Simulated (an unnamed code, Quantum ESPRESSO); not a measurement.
# Angle-resolved view of bilayer T-MoS2, part 5 of 6

Aim: the bands that angle-resolved photoemission would see on bilayer T-MoS2, and the vacuum level.

The unnamed code and Quantum ESPRESSO 7.5; DFT, PBEsol, plane-wave PAW, default files, scalar-relativistic (the session's first sound run).

So far. Step 3 (Bands by layer): The largest force component on a free atom is 0.112 eV/Å. The relaxation held a dispersion term that this run leaves out, so the two needn't agree; the term doesn't enter the levels. At the Fermi level the DOS is 2.05 states/eV a cell, and on the broadened curves Mo 4d holds 57 % of the total there. Step 4 (With spin–orbit coupling): Of the bands kept, 6 cross the Fermi level on this path (spinor bands, one electron each).

**7. Projected DOS and spectra**

Level of this step: DFT, PBEsol, plane waves, ultrasoft GBRV pseudopotentials, scalar-relativistic (Quantum ESPRESSO).

projwfc.x splits the states by atom and shell, which the spectra need, since each shell has its own cross section.

projwfc.in reads:

```
&projwfc
  prefix = 'pes'
  outdir = './tmp'
  filpdos = 'pes'
  ngauss = 0
  degauss = 0.00882
  DeltaE = 0.05
  Emin = -26.4
  Emax = 15.6
/
```

The run is started by

```sh
$ OMP_NUM_THREADS=1 mpirun -n 8 projwfc.x -in projwfc.in > projwfc.out
```

The program printed:

```text
[banner, memory and clock lines left out]
Program PROJWFC v.7.5 starts

          URL

     ./tmp/pes.save/

     IMPORTANT: XC functional enforced from input :
     Exchange-correlation= PBESOL
                           (   1   4  10   8   0   0   0)
     Any further DFT definition will be discarded
     Please, verify this is what you really want

     negative rho (up, down):  2.844E-03 0.000E+00

     Gaussian broadening (read from input): ngauss,degauss=   0    0.008820

     Calling projwave ....
     one sub-group per band group will be used

     linear algebra parallelized on   4 procs

  Problem Sizes
  natomwfc =           42
  nx       =           21
  nbnd     =           34
  nkstot   =           19
  npwx     =          738
  nkb      =          108

     Atomic states used for projection
     (read from pseudopotential files):

     state #   1: atom   1 (S  ), wfc  1 (l=0 m= 1)
     state #   2: atom   1 (S  ), wfc  2 (l=1 m= 1)
     state #   3: atom   1 (S  ), wfc  2 (l=1 m= 2)
     state #   4: atom   1 (S  ), wfc  2 (l=1 m= 3)
     state #   5: atom   2 (Mo ), wfc  1 (l=0 m= 1)
     state #   6: atom   2 (Mo ), wfc  2 (l=1 m= 1)
     state #   7: atom   2 (Mo ), wfc  2 (l=1 m= 2)
     state #   8: atom   2 (Mo ), wfc  2 (l=1 m= 3)
     state #   9: atom   2 (Mo ), wfc  3 (l=2 m= 1)
     state #  10: atom   2 (Mo ), wfc  3 (l=2 m= 2)
     state #  11: atom   2 (Mo ), wfc  3 (l=2 m= 3)
     state #  12: atom   2 (Mo ), wfc  3 (l=2 m= 4)
     state #  13: atom   2 (Mo ), wfc  3 (l=2 m= 5)
     state #  14: atom   2 (Mo ), wfc  4 (l=0 m= 1)
     state #  15: atom   2 (Mo ), wfc  5 (l=1 m= 1)
     state #  16: atom   2 (Mo ), wfc  5 (l=1 m= 2)
     state #  17: atom   2 (Mo ), wfc  5 (l=1 m= 3)
     state #  18: atom   3 (S  ), wfc  1 (l=0 m= 1)
     state #  19: atom   3 (S  ), wfc  2 (l=1 m= 1)
     state #  20: atom   3 (S  ), wfc  2 (l=1 m= 2)
     state #  21: atom   3 (S  ), wfc  2 (l=1 m= 3)
     state #  22: atom   4 (S  ), wfc  1 (l=0 m= 1)
     state #  23: atom   4 (S  ), wfc  2 (l=1 m= 1)
     state #  24: atom   4 (S  ), wfc  2 (l=1 m= 2)
     state #  25: atom   4 (S  ), wfc  2 (l=1 m= 3)
     state #  26: atom   5 (Mo ), wfc  1 (l=0 m= 1)
     state #  27: atom   5 (Mo ), wfc  2 (l=1 m= 1)
     state #  28: atom   5 (Mo ), wfc  2 (l=1 m= 2)
     state #  29: atom   5 (Mo ), wfc  2 (l=1 m= 3)
     state #  30: atom   5 (Mo ), wfc  3 (l=2 m= 1)
     state #  31: atom   5 (Mo ), wfc  3 (l=2 m= 2)
     state #  32: atom   5 (Mo ), wfc  3 (l=2 m= 3)
     state #  33: atom   5 (Mo ), wfc  3 (l=2 m= 4)
     state #  34: atom   5 (Mo ), wfc  3 (l=2 m= 5)
     state #  35: atom   5 (Mo ), wfc  4 (l=0 m= 1)
     state #  36: atom   5 (Mo ), wfc  5 (l=1 m= 1)
     state #  37: atom   5 (Mo ), wfc  5 (l=1 m= 2)
     state #  38: atom   5 (Mo ), wfc  5 (l=1 m= 3)
     state #  39: atom   6 (S  ), wfc  1 (l=0 m= 1)
     state #  40: atom   6 (S  ), wfc  2 (l=1 m= 1)
     state #  41: atom   6 (S  ), wfc  2 (l=1 m= 2)
     state #  42: atom   6 (S  ), wfc  2 (l=1 m= 3)

 k =   0.0000000000  0.0000000000  0.0000000000
==== e(   1) =   -57.96361 eV ====
     psi = 0.479*[#   5]+0.479*[#  26]+0.009*[#  14]+0.009*[#  35]+0.005*[#   2]
          +0.005*[#  40]+0.004*[#  19]+0.004*[#  23]+0.001*[#   9]+0.001*[#  30]

    |psi|^2 = 1.000
==== e(   2) =   -57.96360 eV ====
     psi = 0.478*[#   5]+0.478*[#  26]+0.008*[#  14]+0.008*[#  35]+0.006*[#  19]
          +0.006*[#  23]+0.005*[#   2]+0.005*[#  40]+0.001*[#   9]+0.001*[#  30]

    |psi|^2 = 1.000
==== e(   3) =   -32.12636 eV ====
     psi = 0.485*[#   6]+0.485*[#  27]+0.006*[#  15]+0.006*[#  36]+0.003*[#   2]
          +0.003*[#  40]+0.002*[#  19]+0.002*[#  23]+0.002*[#   1]+0.002*[#  39]
          +0.002*[#  18]+0.002*[#  22]
    |psi|^2 = 1.000
==== e(   4) =   -32.12619 eV ====
     psi = 0.485*[#   6]+0.485*[#  27]+0.006*[#  15]+0.006*[#  36]+0.003*[#  19]
          +0.003*[#  23]+0.003*[#   2]+0.003*[#  40]+0.002*[#  18]+0.002*[#  22]
          +0.002*[#   1]+0.002*[#  39]
    |psi|^2 = 1.000
==== e(   5) =   -31.88763 eV ====
     psi = 0.241*[#   7]+0.241*[#   8]+0.241*[#  28]+0.241*[#  29]+0.008*[#  16]
          +0.008*[#  17]+0.008*[#  37]+0.008*[#  38]
    |psi|^2 = 1.000
==== e(   6) =   -31.88763 eV ====
     psi = 0.241*[#   7]+0.241*[#   8]+0.241*[#  28]+0.241*[#  29]+0.008*[#  16]
          +0.008*[#  17]+0.008*[#  37]+0.008*[#  38]
    |psi|^2 = 1.000
==== e(   7) =   -31.88762 eV ====
     psi = 0.241*[#   7]+0.241*[#   8]+0.241*[#  28]+0.241*[#  29]+0.008*[#  16]
          +0.008*[#  17]+0.008*[#  37]+0.008*[#  38]
    |psi|^2 = 1.000
==== e(   8) =   -31.88762 eV ====
     psi = 0.241*[#   7]+0.241*[#   8]+0.241*[#  28]+0.241*[#  29]+0.008*[#  16]
          +0.008*[#  17]+0.008*[#  37]+0.008*[#  38]
    |psi|^2 = 1.000
==== e(   9) =   -11.84317 eV ====
     psi = 0.192*[#  14]+0.192*[#  35]+0.191*[#  18]+0.191*[#  22]+0.081*[#   1]
          +0.081*[#  39]+0.025*[#  15]+0.025*[#  36]+0.008*[#   5]+0.008*[#  26]
          +0.003*[#   9]+0.003*[#  30]+0.001*[#   2]+0.001*[#  40]
    |psi|^2 = 1.000
==== e(  10) =   -11.41977 eV ====
     psi = 0.192*[#  14]+0.192*[#  35]+0.171*[#   1]+0.171*[#  39]+0.103*[#  18]
          +0.103*[#  22]+0.011*[#  15]+0.011*[#  36]+0.010*[#   5]+0.010*[#  26]
          +0.008*[#  19]+0.008*[#  23]+0.003*[#   2]+0.003*[#  40]+0.002*[#   9]
          +0.002*[#  30]
    |psi|^2 = 1.000
==== e(  11) =   -10.65274 eV ====
     psi = 0.216*[#  15]+0.216*[#  36]+0.197*[#   1]+0.197*[#  39]+0.060*[#  18]
          +0.060*[#  22]+0.014*[#  14]+0.014*[#  35]+0.010*[#   6]+0.010*[#  27]
          +0.001*[#   2]+0.001*[#  40]
    |psi|^2 = 0.999
==== e(  12) =   -10.13877 eV ====
     psi = 0.190*[#  18]+0.190*[#  22]+0.188*[#  15]+0.188*[#  36]+0.101*[#   1]
          +0.101*[#  39]+0.011*[#   6]+0.011*[#  27]+0.005*[#  14]+0.005*[#  35]
          +0.004*[#  19]+0.004*[#  23]
    |psi|^2 = 0.999
==== e(  13) =    -3.63693 eV ====
     psi = 0.226*[#  19]+0.226*[#  23]+0.114*[#   9]+0.114*[#  30]+0.083*[#   2]
          +0.083*[#  40]+0.033*[#  14]+0.033*[#  35]+0.023*[#   1]+0.023*[#  39]
          +0.012*[#   5]+0.012*[#  26]+0.005*[#  18]+0.005*[#  22]
    |psi|^2 = 0.993
==== e(  14) =    -2.68863 eV ====
     psi = 0.179*[#   9]+0.179*[#  30]+0.168*[#   2]+0.168*[#  40]+0.054*[#  19]
          +0.054*[#  23]+0.032*[#  14]+0.032*[#  35]+0.032*[#  18]+0.032*[#  22]
          +0.016*[#   1]+0.016*[#  39]+0.010*[#   5]+0.010*[#  26]+0.001*[#  15]
          +0.001*[#  36]
    |psi|^2 = 0.986
==== e(  15) =    -0.36050 eV ====
     psi = 0.240*[#   2]+0.240*[#  40]+0.207*[#  19]+0.207*[#  23]+0.032*[#   9]
          +0.032*[#  30]+0.007*[#  18]+0.007*[#  22]+0.004*[#   6]+0.004*[#  15]
[...]
+0.002*[#  14]+0.002*[#  35]+0.001*[#  18]+0.001*[#  22]
[...]
+0.001*[#  18]+0.001*[#  22]
[...]
+0.002*[#  42]
[...]
+0.002*[#  42]
[...]
+0.003*[#  25]
[...]
+0.003*[#  25]
[...]
+0.001*[#  26]
[...]
+0.001*[#  32]
[...]
+0.001*[#  32]
[...]
+0.002*[#  37]+0.002*[#  38]
[...]
+0.002*[#  37]+0.002*[#  38]
[...]
+0.037*[#  34]
[...]
+0.037*[#  34]
[...]
+0.038*[#  34]
[...]
k =   0.0000000000  0.0962250449  0.0000000000
[...]
+0.003*[#  14]+0.003*[#  35]
[...]
+0.003*[#  14]+0.003*[#  35]
[...]
+0.002*[#  18]+0.002*[#  22]
[...]
+0.002*[#  22]+0.002*[#  39]
[...]
+0.008*[#  17]+0.008*[#  37]+0.008*[#  38]
[...]
+0.008*[#  17]+0.008*[#  37]+0.008*[#  38]
[...]
+0.001*[#  17]+0.001*[#  37]+0.001*[#  38]
[...]
+0.005*[#  22]+0.001*[#   6]+0.001*[#  27]
[...]
+0.009*[#   9]+0.009*[#  30]+0.005*[#  15]+0.005*[#  36]
[...]
+0.004*[#  31]+0.004*[#  32]+0.003*[#   6]+0.003*[#  27]
[...]
+0.005*[#  35]+0.004*[#   1]+0.004*[#  39]
[...]
+0.006*[#  39]+0.003*[#  19]+0.003*[#  23]
[...]
+0.001*[#  37]+0.001*[#  38]
[...]
k =   0.0000000000  0.1924500897  0.0000000000
[...]
+0.002*[#  19]+0.002*[#  23]
[...]
+0.002*[#   2]+0.002*[#  40]
[...]
+0.005*[#  35]+0.001*[#  19]+0.001*[#  23]
[...]
+0.007*[#  17]+0.007*[#  37]+0.007*[#  38]
[...]
+0.007*[#  17]+0.007*[#  37]+0.007*[#  38]
[...]
+0.001*[#   3]+0.001*[#   4]+0.001*[#  41]+0.001*[#  42]
[...]
+0.001*[#  21]+0.001*[#  24]+0.001*[#  25]
[...]
+0.001*[#  21]+0.001*[#  24]+0.001*[#  25]
[...]
+0.003*[#  31]+0.003*[#  32]
[...]
+0.002*[#  14]+0.002*[#  35]+0.001*[#   1]+0.001*[#  39]
[...]
+0.003*[#   1]+0.003*[#  39]+0.002*[#  14]+0.002*[#  35]
[...]
+0.002*[#  37]+0.002*[#  38]+0.001*[#   6]+0.001*[#  27]
[...]
+0.001*[#  37]+0.001*[#  38]
[...]
+0.003*[#  38]+0.002*[#   1]+0.002*[#  39]
[...]
+0.002*[#  37]+0.002*[#  38]+0.001*[#  15]+0.001*[#  36]
[...]
+0.001*[#  16]+0.001*[#  17]+0.001*[#  37]+0.001*[#  38]
[...]
+0.002*[#  37]+0.002*[#  38]+0.001*[#  14]+0.001*[#  35]
[...]
k =   0.0000000000  0.2886751346  0.0000000000
[...]
+0.002*[#  16]+0.002*[#  17]+0.002*[#  37]+0.002*[#  38]
[...]
+0.006*[#  14]+0.006*[#  35]+0.002*[#  15]+0.002*[#  36]
[...]
+0.002*[#  18]+0.002*[#  22]+0.001*[#  14]+0.001*[#  35]
[...]
k =   0.0000000000  0.3849001795  0.0000000000
[...]
k =   0.0000000000  0.4811252243  0.0000000000
[...]
k =   0.0000000000 -0.5773502692  0.0000000000
[...]
+0.002*[#  24]+0.002*[#  25]
[...]
+0.001*[#  33]+0.001*[#  34]
[...]
+0.002*[#   6]+0.002*[#  27]
[...]
+0.015*[#  37]+0.015*[#  38]
[...]
+0.019*[#  37]+0.019*[#  38]
[...]
psi = 0.276*[#   9]+0.276*[#  30]+0.040*[#  12]+0.04
[... cut ...]
(  34) =     7.59694 eV ====
[...]
k =   0.1666666667  0.3849001795  0.0000000000
[...]
+0.001*[#  40]+0.001*[#  41]+0.001*[#  42]
[...]
+0.002*[#  25]+0.002*[#  41]+0.002*[#  42]
[...]
+0.002*[#  25]+0.002*[#  41]+0.002*[#  42]
[...]
+0.002*[#  28]+0.002*[#  29]
[...]
+0.002*[#  28]+0.002*[#  29]+0.001*[#   6]+0.001*[#  27]
[...]
+0.002*[#  14]+0.002*[#  35]+0.001*[#  18]+0.001*[#  22]
[...]
+0.004*[#  37]+0.004*[#  38]+0.002*[#   5]+0.002*[#  26]
[...]
+0.001*[#  26]
[...]
+0.002*[#  14]+0.002*[#  35]+0.001*[#   6]+0.001*[#  27]
[...]
+0.001*[#  26]+0.001*[#  28]+0.001*[#  29]
[...]
+0.002*[#  15]+0.002*[#  36]+0.001*[#   5]+0.001*[#  26]
[...]
+0.001*[#  15]+0.001*[#  18]+0.001*[#  22]+0.001*[#  36]
[...]
+0.007*[#  37]+0.007*[#  38]+0.003*[#  15]+0.003*[#  36]
[...]
+0.002*[#  38]
[...]
+0.002*[#  14]+0.002*[#  35]
[...]
+0.006*[#  31]+0.006*[#  32]+0.002*[#  18]+0.002*[#  22]
[...]
+0.001*[#  35]
[...]
+0.002*[#  17]+0.002*[#  37]+0.002*[#  38]
[...]
+0.001*[#  17]+0.001*[#  37]+0.001*[#  38]
[...]
+0.001*[#  40]+0.001*[#  18]+0.001*[#  22]
[...]
==== e(  32) =     6.22145 eV ====
     psi = 0.108*[#  10]+0.108*[#  11]+0.108*[#  31]+0.108*[#  32]+0.054*[#  20]
[...]
+0.002*[#  22]+0.002*[#  15]+0.002*[#  36]
    |psi|^2 = 0.929
==== e(  33) =     7.44061 eV ====
     psi = 0.107*[#  10]+0.107*[#  11]+0.107*[#  31]+0.107*[#  32]+0.053*[#   2]
[...]
+0.001*[#  30]
    |psi|^2 = 0.929
==== e(  34) =     8.15371 eV ====
     psi = 0.090*[#  10]+0.090*[#  11]+0.090*[#  31]+0.090*[#  32]+0.077*[#  19]
[...]
+0.001*[#  14]+0.001*[#  35]
    |psi|^2 = 0.922

 k =   0.1666666667  0.4811252243  0.0000000000
==== e(   1) =   -57.90597 eV ====
     psi = 0.474*[#   5]+0.474*[#  26]+0.009*[#  14]+0.009*[#  35]+0.004*[#  16]
[...]
+0.002*[#  20]+0.002*[#  21]+0.002*[#  24]+0.002*[#  25]+0.002*[#  41]
          +0.002*[#  42]
    |psi|^2 = 1.000
==== e(   2) =   -57.90597 eV ====
     psi = 0.473*[#   5]+0.473*[#  26]+0.009*[#  14]+0.009*[#  35]+0.005*[#  16]
          +0.005*[#  17]+0.005*[#  37]+0.005*[#  38]+0.002*[#   3]+0.002*[#   4]
          +0.002*[#  20]+0.002*[#  21]+0.002*[#  24]+0.002*[#  25]+0.002*[#  41]
          +0.002*[#  42]
    |psi|^2 = 1.000
==== e(   3) =   -32.33382 eV ====
     psi = 0.242*[#   7]+0.242*[#   8]+0.242*[#  28]+0.242*[#  29]+0.003*[#   2]
          +0.003*[#  19]+0.003*[#  23]+0.003*[#  40]+0.002*[#  16]+0.002*[#  17]
          +0.002*[#  37]+0.002*[#  38]+0.001*[#   1]+0.001*[#  18]+0.001*[#  22]
          +0.001*[#  39]
    |psi|^2 = 1.000
==== e(   4) =   -32.33381 eV ====
     psi = 0.242*[#   7]+0.242*[#   8]+0.242*[#  28]+0.242*[#  29]+0.003*[#   2]
          +0.003*[#  19]+0.003*[#  23]+0.003*[#  40]+0.002*[#  16]+0.002*[#  17]
          +0.002*[#  37]+0.002*[#  38]+0.001*[#   1]+0.001*[#  18]+0.001*[#  22]
          +0.001*[#  39]
    |psi|^2 = 1.000
==== e(   5) =   -32.07436 eV ====
     psi = 0.243*[#   7]+0.243*[#   8]+0.243*[#  28]+0.243*[#  29]+0.002*[#  16]
          +0.002*[#  17]+0.002*[#  37]+0.002*[#  38]+0.002*[#   6]+0.002*[#  27]

    |psi|^2 = 1.000
==== e(   6) =
```

This step gave:

```yaml
share_of_occupied_states_in_no_projected_shell: 0.0084 of the occupied states in the window
dos_at_the_fermi_level: 2.054 states/eV/cell
```

(Continued in part 6 of 6.)

[Logs are printed without paths, hosts, clocks, repeated set-up lines and the standing remarks that a program may print on its own settings, such as how far it seeks lower states.]

[Hosts, paths, dates, database ids (printed as entryN), source tags and the programs' standing remarks are cut or masked in the printed files.]

[Maps of the electrostatic potential energy from the unnamed code leave out the sawtooth potential of an applied field or a dipole correction, so their vacuum need not be flat; work functions include it.]
